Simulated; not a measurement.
# Collinear magnetic orders of MnGaGe

Does MnGaGe prefer parallel or opposed moments?

Calculated with an electronic-structure code; LDA; plane-wave spin-polarised DFT, collinear, default PAW files, self-consistent single point.

## Step 1: Set-up

Symmetry: P4/nmm, No. 129, tetragonal system. The conventional cell has a = 3.946 Å, b = 3.946 Å, c = 5.911 Å, α = 90.00°, β = 90.00°, γ = 90.00°. Mn has 4 Ge at 2.58 Å and 4 Ga at 2.64 Å and 4 Mn at 2.79 Å nearest. Ga has 5 Ge at 2.50 to 2.79 Å and 4 Mn at 2.64 Å nearest. Ge has 5 Ga at 2.50 to 2.79 Å and 4 Mn at 2.58 Å nearest. Farther neighbours are not listed.

As a file:

```cif
data_structure
_symmetry_space_group_name_H-M 'P4/nmm:1'
_symmetry_Int_Tables_number 129
_cell_length_a 3.9460
_cell_length_b 3.9460
_cell_length_c 5.9109
_cell_angle_alpha 90.000
_cell_angle_beta 90.000
_cell_angle_gamma 90.000
_cell_volume 92.04
loop_
_atom_site_label
_atom_site_type_symbol
_atom_site_symmetry_multiplicity
_atom_site_Wyckoff_symbol
_atom_site_fract_x
_atom_site_fract_y
_atom_site_fract_z
_atom_site_occupancy
Mn1 Mn 2 a 0.00000 0.00000 0.00000 1
Ga1 Ga 2 c 0.00000 0.50000 0.70377 1
Ge1 Ge 2 c 0.00000 0.50000 0.28095 1
```

## Step 2: Order 1, typed as ferro ++

The density is converged from the given moments; the state reached depends on that start.

All moments start parallel, the simplest order.

The input, input.yaml:

```yaml
crystal:
  lattice:
    - [3.945957, 0.0, 0.0]
    - [0.0, 3.945957, 0.0]
    - [0.0, 0.0, 5.910882]
  atoms:
    - { symbol: Mn, position: [0.0, 0.0, 0.0], spin: 3.5 }
    - { symbol: Mn, position: [0.5, 0.5, 0.0], spin: 3.5 }
    - { symbol: Ga, position: [0.0, 0.5, 0.703773] }
    - { symbol: Ga, position: [0.5, 0.0, 0.296227] }
    - { symbol: Ge, position: [0.0, 0.5, 0.280947] }
    - { symbol: Ge, position: [0.5, 0.0, 0.719053] }
magnetization:
  spin_polarized: true
kpoints:
  mp_grid: { grid: [8, 8, 6] }
hamiltonian:
  xc: lda
scf:
  occupations: { method: fermi_dirac, width: 0.1 }
  lower_state_search: "off"
checkpoint:
  write: ground.run
  compress: false
  write_wavefunctions: false
  write_every: 100000
output:
  write_density: true
  write_potential: true
  elf: true
  volumetric_format: npy
```

On the command line:

```bash
$ dft run input.yaml --threads 4 --pin off --max-ram 8192MiB --backend cpu --events-out ev --progress --plain --runs-dir out
```

Numbers of over 12 decimals in the logs are rounded to 6 here.

What it wrote:

```text
Engine: dft, aarch64-unknown-linux-gnu
Pseudopotentials: kind: paw
Pseudopotential: Mn, paw, valence charge 15, recommended cutoff 420 eV (normal), Mn.paw
Pseudopotential: Ga, paw, valence charge 13, recommended cutoff 420 eV (normal), Ga.paw
Pseudopotential: Ge, paw, valence charge 14, recommended cutoff 420 eV (normal), Ge.paw
Functional definition: SPW92
  exchange = slater_x
  correlation = pw_c
Crystal: 6 atoms, lattice volume = 92.036 Å³
Basis set: ecut = 420 eV, 1803 PW (Γ)
Bands: 55, of which v1, the nominal top of the filled ones, is band 42 counted from 1 (41 counted from 0)
Symmetry: 16 space group operations
Space group: P4/nmm (ITA 129), of the structure as read, at distance tolerance 4.5e-5 Å
Magnetic group: BNS 129.411 (UNI 1071), of the structure as read, at distance tolerance 4.5e-5 Å
k-points: 60 of 384
Non-local potential: Mn, projectors of the file, l = 0: 3, l = 1: 2, l = 2: 3, l = 3: 1
Non-local potential: Ga, projectors of the file, l = 0: 2, l = 1: 2, l = 2: 3, l = 3: 1
Non-local potential: Ge, projectors of the file, l = 0: 2, l = 1: 2, l = 2: 3, l = 3: 1
PAW form: soft (Blöchl's): semilocal exchange-correlation on the pseudo side does not see the compensation charge
PAW frozen core: Mn, regenerated for the run's functional, and the local potential with it (the file was generated under x = pbe(κ = 0.804, μ = 0.219515), c = pbe(β = 0.066725))
PAW frozen core: Ga, regenerated for the run's functional, and the local potential with it (the file was generated under x = pbe(κ = 0.804, μ = 0.219515), c = pbe(β = 0.066725))
PAW frozen core: Ge, regenerated for the run's functional, and the local potential with it (the file was generated under x = pbe(κ = 0.804, μ = 0.219515), c = pbe(β = 0.066725))
PAW one-centre angular grid: Mn, 590 points (default); XC on 64 Gauss nodes
PAW one-centre angular grid: Ga, 590 points (default); XC on 64 Gauss nodes
PAW one-centre angular grid: Ge, 590 points (default); XC on 64 Gauss nodes
Initial density: superposition of atomic densities (chi_scale 0.1, normalization cell)
Starting moments: Σ|m| = 7 μB on 2 of 6 sites
Initial wavefunctions: pseudopotential atomic-orbital guess
Functional: x = slater, c = lda
SCF iter   1: F=—  HF=-23529.943443 eV  |F-HF|=—  |Δ(HF+E_count)|=         —  Δρ=7.48e-2 (↑2.01e-2 ↓7.48e-2)  dr2=1.49e1  dr2_m=1.14e0  M=4.754 μB ∫|m|=5.416 μB  β_m=0.30  ethr=3.10e-3  ⟨swp⟩=5.3  Hψ=21154  notcnv=0  defer=38
preconditioner: auto → Kerker (q_TF=auto, 2.687 Å⁻¹)  [metal: Δε(μ)=0.007 eV  Ē_g=16.385 eV  σ=0.100 eV  W_gap=0.02  n_scr=36 (ndim 8)  ℏωp=31.9 eV  f_vac=0.000  D(μ)=3.22/eV (n_scr^D=28)]
spin=Collinear: Kerker preconditioning applied to the charge; magnetization (m = ρ↑ − ρ↓) channel mixes plain (no charge-response kernel on spin).
SCF iter   2: F=—  HF=-23528.844816 eV  |F-HF|=—  |Δ(HF+E_count)|=    1.10e0  Δρ=4.66e-2 (↑4.66e-2 ↓3.52e-2)  dr2=2.68e0  dr2_m=1.17e0  M=4.864 μB ∫|m|=5.587 μB  β_m=0.30  ethr=3.10e-3  ⟨swp⟩=3.0  Hψ=10451  notcnv=0  defer=320
Mixer restart at iter 2: flushing history
spin-set hold released at iteration 2 (the charge has settled, or the pull on large starting moments outlasts its swing): the magnetisation degrees of freedom join the quasi-Newton model from the next iteration; the mixer history was flushed
SCF iter   3: F=—  HF=-23528.701804 eV  |F-HF|=—  |Δ(HF+E_count)|=   1.43e-1  Δρ=3.23e-2 (↑3.16e-2 ↓3.23e-2)  dr2=2.21e0  dr2_m=7.26e-1  M=4.720 μB ∫|m|=5.433 μB  β_m=0.65  ethr=3.10e-3  ⟨swp⟩=2.0  Hψ=8114  notcnv=0  defer=298
SCF iter   4: F=—  HF=-23528.851977 eV  |F-HF|=—  |Δ(HF+E_count)|=   1.50e-1  Δρ=4.99e-2 (↑4.99e-2 ↓1.56e-2)  dr2=3.29e0  dr2_m=2.64e-1  M=4.136 μB ∫|m|=4.731 μB  β_m=0.49  ethr=2.63e-3  ⟨swp⟩=2.9  Hψ=9192  notcnv=0  defer=298
SCF iter   5: F=—  HF=-23528.447871 eV  |F-HF|=—  |Δ(HF+E_count)|=   4.04e-1  Δρ=7.38e-3 (↑7.38e-3 ↓3.33e-3)  dr2=6.05e-2  dr2_m=1.35e-2  M=3.940 μB ∫|m|=4.530 μB  β_m=0.74  ethr=2.63e-3  ⟨swp⟩=2.5  Hψ=10177  notcnv=0  defer=238
SCF iter   6: F=—  HF=-23528.437324 eV  |F-HF|=—  |Δ(HF+E_count)|=   1.05e-2  Δρ=1.43e-3 (↑1.43e-3 ↓1.33e-3)  dr2=7.89e-3  dr2_m=3.26e-4  M=3.851 μB ∫|m|=4.377 μB  β_m=0.84  ethr=7.20e-5  ⟨swp⟩=2.0  Hψ=8281  notcnv=0  defer=238
SCF iter   7: F=—  HF=-23528.436311 eV  |F-HF|=—  |Δ(HF+E_count)|=   1.01e-3  Δρ=1.44e-3 (↑1.44e-3 ↓1.21e-3)  dr2=8.07e-3  dr2_m=3.93e-5  M=3.845 μB ∫|m|=4.354 μB  β_m=0.81  ethr=9.39e-6  ⟨swp⟩=2.0  Hψ=10245  notcnv=0  defer=238
SCF iter   8: F=—  HF=-23528.435358 eV  |F-HF|=—  |Δ(HF+E_count)|=   9.52e-4  Δρ=8.65e-4 (↑8.65e-4 ↓4.13e-4)  dr2=1.78e-3  dr2_m=5.71e-5  M=3.845 μB ∫|m|=4.350 μB  β_m=0.77  ethr=9.39e-6  ⟨swp⟩=2.0  Hψ=7562  notcnv=0  defer=238
SCF iter   9: F=—  HF=-23528.435092 eV  |F-HF|=—  |Δ(HF+E_count)|=   2.66e-4  Δρ=2.77e-4 (↑1.29e-4 ↓2.77e-4)  dr2=5.66e-5  dr2_m=2.61e-5  M=3.848 μB ∫|m|=4.352 μB  β_m=0.89  ethr=2.12e-6  ⟨swp⟩=2.3  Hψ=9902  notcnv=0  defer=238
SCF iter  10: F=—  HF=-23528.435110 eV  |F-HF|=—  |Δ(HF+E_count)|=   1.79e-5  Δρ=2.02e-4 (↑2.02e-4 ↓1.08e-4)  dr2=1.18e-4  dr2_m=2.66e-6  M=3.855 μB ∫|m|=4.361 μB  β_m=0.89  ethr=6.74e-8  ⟨swp⟩=2.3  Hψ=10167  notcnv=0  defer=238
SCF iter  11: F=—  HF=-23528.435105 eV  |F-HF|=—  |Δ(HF+E_count)|=   5.27e-6  Δρ=1.34e-4 (↑1.34e-4 ↓7.09e-5)  dr2=4.92e-5  dr2_m=9.07e-7  M=3.857 μB ∫|m|=4.364 μB  β_m=0.78  ethr=6.74e-8  ⟨swp⟩=2.0  Hψ=7795  notcnv=0  defer=238
SCF iter  12: F=—  HF=-23528.435100 eV  |F-HF|=—  |Δ(HF+E_count)|=   5.15e-6  Δρ=6.17e-5 (↑6.17e-5 ↓2.89e-5)  dr2=8.82e-6  dr2_m=2.96e-7  M=3.858 μB ∫|m|=4.364 μB  β_m=0.78  ethr=5.86e-8  ⟨swp⟩=2.0  Hψ=7599  notcnv=0  defer=238
SCF iter  13: F=—  HF=-23528.435099 eV  |F-HF|=—  |Δ(HF+E_count)|=   7.58e-7  Δρ=8.19e-6 (↑8.19e-6 ↓7.09e-6)  dr2=1.46e-7  dr2_m=4.20e-9  M=3.859 μB ∫|m|=4.366 μB  β_m=0.74  ethr=1.05e-8  ⟨swp⟩=2.1  Hψ=8397  notcnv=0  defer=238
SCF iter  14: F=-23528.435099 eV  HF=-23528.435099 eV  |F-HF|=1.82e-9  |Δ(HF+E_count)|=   5.11e-8  Δρ=2.48e-6 (↑1.73e-6 ↓2.48e-6)  dr2=1.20e-8  dr2_m=1.01e-9  M=3.859 μB ∫|m|=4.366 μB  ethr=1.19e-10  ⟨swp⟩=9.0  Hψ=19938  notcnv=0
SCF 1 converged in 14 iterations: F = -23528.435099 eV  dr2 = 1.20e-8
  greatest PAW one-centre occupation: 1.002 electrons in one spin orbital (limit 2), on the Mn atom at site 1 (counted from 0), in its partial waves of l = 1
SCF converged after 14 iterations
Magnetization: 3.8591 μB (43.9295 up, 40.0705 down)
Absolute magnetization: 4.3661 μB (∫|ρ↑−ρ↓|, with the PAW one-centre terms)
Spin contamination: 0.1364 ħ² per cell (⟨S²⟩ above its minimum at these occupations)
Per-site moments (μB) at R_I (Å): [(1.963280, 1.063769), (1.963280, 1.063769), (-0.022787, 1.030951), (-0.022787, 1.030951), (-0.047918, 1.030951), (-0.047918, 1.030951)]
Free energy (F): -23528.435099 eV
Harris-Foulkes:  -23528.435099 eV  (|F-HF|=1.82e-9)
Internal energy: -23528.313097 eV  (E = F + TS)
E sigma→0 (E₀):  -23528.374098 eV
Entropy (-TS):   -0.122002 eV (-20.334 meV/atom)
Fermi energy:    13.189445 eV
--- Per-component energies (eV) ---
  E_band       = -683.011556
  E_kinetic    = 1073.541626
  E_local      = -11876.630265  (includes V_loc(G=0)·N_el)
  E_nonlocal   = 2188.075136
  E_hartree    = 5267.595670
  E_xc         = -517.104291
  E_vxc        = -542.261373  (∫ρ·V_xc dr)
  E_paw        = -10193.801161  (= ΣΔE_a)
  E_vpaw       = -2060.931575  (= ΣTr[D̂ρ^β])
  E_aug_tail   = 0.000025  (compensation charges beyond the density's cutoff)
  E_ewald      = -9478.031355
  E_core_change = 8.041518  (= ΣΔE_core)
  E_smearing   = -0.122002  (= −TS)
  E_closure    = -0.000000  (closes the sum)
  Σ components = -23528.435099   (vs F -23528.435099, Δ=0.00e0)
--- Band table (eV; the first three rows and the last of 120) ---
  k-point 0 ↑: bands = [... 38 lower, 11.4145, 11.6836, 11.8709, 11.8709, 12.3823, 12.4486, 13.4163, 15.7535, ... 9 higher]
  k-point 1 ↑: bands = [... 38 lower, 11.3671, 11.7062, 11.8762, 11.8762, 12.4486, 12.9900, 13.4163, 15.1679, ... 9 higher]
  k-point 2 ↑: bands = [... 38 lower, 11.2664, 11.7529, 11.9239, 11.9239, 12.4485, 13.4163, 13.9911, 14.2550, ... 9 higher]
  k-point 59 ↓: bands = [... 38 lower, 12.1490, 12.1490, 13.4505, 13.4505, 13.9922, 13.9922, 15.2250, 15.2250, ... 9 higher]
```

It took 14 s on 4 threads of Arm Neoverse V2, shared host; peak memory 0.71 GiB.

Site moment by atom:

```csv
atom,site moment (μB)
Mn1,1.96
Mn2,1.96
Ga3,-0.02
Ga4,-0.02
Ge5,-0.05
Ge6,-0.05
```

The run ends ferromagnetic, with moments up to 1.96 μB.

Spin density in the ac plane at fractional y = 0.000, with atoms of Mn and Ga and Ge within 0.2 Å of it.

Ten even steps from '_' (0.0 e/Å³) to '@' (3.6 e/Å³), each cell a mean:
```
**==..__________________::++
::..____________________....
____________________________
____________________________
____________________________
____________________________
____________________________
____________________________
____________________________
____________________________
____________________________
____________________________
____________________________
____________________________
____________________________
____________________________
____________________________
____________________________
++--..__________________::==
@@**::__________________--##
```
Columns run along a (3.9 Å), rows up along c (5.9 Å). Atoms in or near the plane, at fractional coordinates: Mn at (0.00, 0.00), Ga at (0.50, 0.30), Ge at (0.50, 0.72).

Valence density in the ac plane at fractional y = 0.000, with atoms of Mn and Ga and Ge within 0.2 Å of it. It is the smooth field of the valence electrons, not physical close to the nuclei.

Ten steps, logarithmic in the rise over the least value, from '0' (0 e/Å³) to '9' (44 e/Å³), each cell a mean:
```
87410000001257
54210000001135
21111112111112
00011244321100
00012479731000
00012589841000
00001367521000
00001233210000
00000111110000
00000111100000
00000111100000
00000123210000
00001367521000
00001589731000
00001478731000
00001245421000
11101111110011
43210000000123
76410000000246
87420000001268
```
Columns run along a (3.9 Å), rows up along c (5.9 Å). Atoms in or near the plane, at fractional coordinates: Mn at (0.00, 0.00), Ga at (0.50, 0.30), Ge at (0.50, 0.72).

ELF in the ac plane at fractional y = 0.000, with atoms of Mn and Ga and Ge within 0.2 Å of it. It is the smooth field of the valence electrons, not physical close to the nuclei.

Values, 20 rows by 14 columns, each cell a mean:
```
0.82 0.71 0.42 0.19 0.20 0.30 0.33 0.33 0.32 0.27 0.17 0.23 0.53 0.75
0.60 0.48 0.26 0.18 0.30 0.40 0.39 0.38 0.40 0.38 0.25 0.18 0.33 0.52
0.25 0.21 0.20 0.32 0.43 0.41 0.36 0.35 0.37 0.42 0.41 0.27 0.19 0.22
0.19 0.21 0.31 0.43 0.42 0.34 0.22 0.17 0.24 0.37 0.44 0.41 0.26 0.20
0.25 0.29 0.41 0.44 0.38 0.18 0.04 0.02 0.06 0.26 0.40 0.45 0.37 0.28
0.23 0.28 0.39 0.41 0.36 0.15 0.02 0.02 0.03 0.23 0.38 0.42 0.35 0.26
0.15 0.19 0.31 0.39 0.38 0.26 0.11 0.06 0.14 0.32 0.39 0.38 0.27 0.18
0.09 0.12 0.24 0.38 0.43 0.41 0.34 0.31 0.36 0.42 0.43 0.35 0.19 0.11
0.05 0.07 0.16 0.35 0.52 0.58 0.59 0.59 0.59 0.57 0.48 0.29 0.11 0.06
0.03 0.05 0.13 0.30 0.51 0.65 0.68 0.68 0.67 0.61 0.45 0.24 0.09 0.04
0.04 0.06 0.13 0.27 0.38 0.41 0.41 0.40 0.41 0.41 0.36 0.22 0.10 0.05
0.07 0.09 0.16 0.26 0.29 0.29 0.25 0.22 0.26 0.30 0.29 0.24 0.13 0.08
0.13 0.16 0.23 0.26 0.26 0.18 0.07 0.05 0.09 0.22 0.26 0.26 0.20 0.15
0.20 0.23 0.28 0.27 0.25 0.11 0.07 0.23 0.05 0.17 0.26 0.28 0.27 0.22
0.25 0.28 0.33 0.31 0.26 0.14 0.05 0.06 0.06 0.19 0.28 0.32 0.32 0.27
0.21 0.23 0.30 0.34 0.29 0.23 0.14 0.11 0.16 0.26 0.31 0.34 0.28 0.22
0.21 0.19 0.19 0.28 0.33 0.30 0.28 0.27 0.29 0.31 0.33 0.25 0.18 0.20
0.45 0.35 0.20 0.19 0.29 0.33 0.31 0.30 0.31 0.33 0.26 0.17 0.24 0.39
0.78 0.67 0.38 0.18 0.19 0.28 0.30 0.29 0.29 0.25 0.17 0.22 0.49 0.71
0.88 0.79 0.49 0.21 0.17 0.24 0.26 0.26 0.26 0.22 0.15 0.27 0.60 0.82
```
Columns run along a (3.9 Å), rows up along c (5.9 Å). Atoms in or near the plane, at fractional coordinates: Mn at (0.00, 0.00), Ga at (0.50, 0.30), Ge at (0.50, 0.72).

## Step 3: Run 2 (antiferro +−)

Now an order with opposed moments, at the same cutoff and smearing.

input.yaml, the sections that differ from step 2:

```yaml
crystal:
  lattice:
    - [3.945957, 0.0, 0.0]
    - [0.0, 3.945957, 0.0]
    - [0.0, 0.0, 5.910882]
  atoms:
    - { symbol: Mn, position: [0.0, 0.0, 0.0], spin: 3.5 }
    - { symbol: Mn, position: [0.5, 0.5, 0.0], spin: -3.5 }
    - { symbol: Ga, position: [0.0, 0.5, 0.703773] }
    - { symbol: Ga, position: [0.5, 0.0, 0.296227] }
    - { symbol: Ge, position: [0.0, 0.5, 0.280947] }
    - { symbol: Ge, position: [0.5, 0.0, 0.719053] }
# magnetization, kpoints, hamiltonian, scf, checkpoint: as in step 2
# output: removed
```

What it wrote:

```text
[...]
Crystal: 6 atoms, lattice volume = 92.036 Å³
Basis set: ecut = 420 eV, 1803 PW (Γ)
Bands: 55, of which v1, the nominal top of the filled ones, is band 42 counted from 1 (41 counted from 0)
Symmetry: 8 space group operations
[...]
k-points: 60 of 384 (time reversal used)
[...]
Starting moments: Σ|m| = 7 μB on 2 of 6 sites
Starting magnetic order: antiferromagnet; an inversion exchanges its spin sublattices: spin-degenerate at every k-point
[...]
SCF iter   1: F=—  HF=-23529.916277 eV  |F-HF|=—  |Δ(HF+E_count)|=         —  Δρ=5.66e-2 (↑5.66e-2 ↓5.66e-2)  dr2=1.55e1  dr2_m=1.26e0  M=-0.000 μB ∫|m|=5.363 μB  β_m=0.30  ethr=3.10e-3  ⟨swp⟩=4.9  Hψ=20860  notcnv=0  defer=118
[...]
SCF iter  17: F=-23528.253827 eV  HF=-23528.253827 eV  |F-HF|=1.70e-8  |Δ(HF+E_count)|=   8.49e-9  Δρ=2.47e-6 (↑1.72e-6 ↓2.47e-6)  dr2=1.89e-8  dr2_m=1.84e-10  M=0.000 μB ∫|m|=5.143 μB  ethr=1.19e-10  ⟨swp⟩=2.0  Hψ=11720  notcnv=0
SCF 1 converged in 17 iterations: F = -23528.253827 eV  dr2 = 1.89e-8
[...]
SCF converged after 17 iterations
Magnetization: 0.0000 μB (42.0000 up, 42.0000 down)
Absolute magnetization: 5.1512 μB (∫|ρ↑−ρ↓|, with the PAW one-centre terms)
[...]
Per-site moments (μB) at R_I (Å): [(2.304255, 1.063769), (-2.304250, 1.063769), (-3.2109447227220335e-7, 1.030951), (-3.210944724233332e-7, 1.030951), (-5.159099553139868e-7, 1.030951), (-5.159099555666347e-7, 1.030951)]
Free energy (F): -23528.253827 eV
[...]
Internal energy: -23528.107796 eV  (E = F + TS)
E sigma→0 (E₀):  -23528.180812 eV
Entropy (-TS):   -0.146031 eV (-24.338 meV/atom)
Fermi energy:    13.131521 eV
[...]
```

The job ended after 24 s (4 threads; peak memory 0.69 GiB; 92 s of CPU time).

Site moment by atom:

| atom | site moment (μB) |
| --- | --- |
| Mn1 | 2.30 |
| Mn2 | -2.30 |
| Ga3 | 0.00 |
| Ga4 | 0.00 |
| Ge5 | 0.00 |
| Ge6 | 0.00 |

The run ends antiferromagnetic, with moments up to 2.30 μB, 30.2 meV an atom above the first run in free energy.

## Step 4: Order 3, typed as antiferro q=(0,0,1/2) +−+−

Wavevectors q are in fractions of the reciprocal vectors of the first cell as typed.

This order needs a doubled cell of 12 atoms.

input.yaml, the sections that differ from step 3:

```yaml
crystal:
  lattice:
    - [3.945957, 0.0, 0.0]
    - [0.0, 3.945957, 0.0]
    - [0.0, 0.0, 11.821764]
  atoms:
    - { symbol: Mn, position: [0.0, 0.0, 0.0], spin: 3.5 }
    - { symbol: Mn, position: [0.0, 0.0, 0.5], spin: -3.5 }
    - { symbol: Mn, position: [0.5, 0.5, 0.0], spin: 3.5 }
    - { symbol: Mn, position: [0.5, 0.5, 0.5], spin: -3.5 }
    - { symbol: Ga, position: [0.0, 0.5, 0.3518865] }
    - { symbol: Ga, position: [0.0, 0.5, 0.8518865] }
    - { symbol: Ga, position: [0.5, 0.0, 0.1481135] }
    - { symbol: Ga, position: [0.5, 0.0, 0.6481135] }
    - { symbol: Ge, position: [0.0, 0.5, 0.1404735] }
    - { symbol: Ge, position: [0.0, 0.5, 0.6404735] }
    - { symbol: Ge, position: [0.5, 0.0, 0.3595265] }
    - { symbol: Ge, position: [0.5, 0.0, 0.8595265] }
kpoints:
  mp_grid: { grid: [8, 8, 3] }
# magnetization, hamiltonian, scf, checkpoint: as in step 3
```

What it wrote:

```text
[...]
Crystal: 12 atoms, lattice volume = 184.072 Å³
Basis set: ecut = 420 eV, 3615 PW (Γ)
Bands: 110, of which v1, the nominal top of the filled ones, is band 84 counted from 1 (83 counted from 0)
Symmetry: 16 space group operations
[...]
k-points: 30 of 192
[...]
Starting moments: Σ|m| = 14 μB on 4 of 12 sites
[...]
Free energy (F): -47056.814050 eV
[...]
Internal energy: -47056.552364 eV  (E = F + TS)
E sigma→0 (E₀):  -47056.683207 eV
Entropy (-TS):   -0.261687 eV (-21.807 meV/atom)
Fermi energy:    13.186380 eV
[...]
[key lines of the parts left out:]
SCF converged after 14 iterations
Magnetization: 0.0000 μB (84.0000 up, 84.0000 down)
```

The job ended after 15 s (4 threads; peak memory 1.2 GiB).

Site moment by atom:

```csv
atom,site moment (μB)
Mn1,1.88
Mn2,-1.88
Mn3,1.88
Mn4,-1.88
Ga5,0.02
Ga6,-0.02
Ga7,-0.02
Ga8,0.02
Ge9,-0.04
Ge10,0.04
Ge11,0.04
Ge12,-0.04
```

The run ends antiferromagnetic, with moments up to 1.88 μB, 4.68 meV an atom above the first run in free energy.

[end of part 1 of 2]

[Logs and program files are shortened in this print: banners, set-up blocks, solver, clock and traceback lines can be left out without a mark of their own.]

[Logs are printed without paths, hosts, clocks, repeated set-up lines and the standing remarks that a program may print on its own settings, such as how far it seeks lower states.]

[Hosts, paths, dates, database ids (printed as entryN), source tags and the programs' standing remarks are cut or masked in the printed files.]

[Where a cell is said to come from a database of computed structures, the database is the Materials Project.]
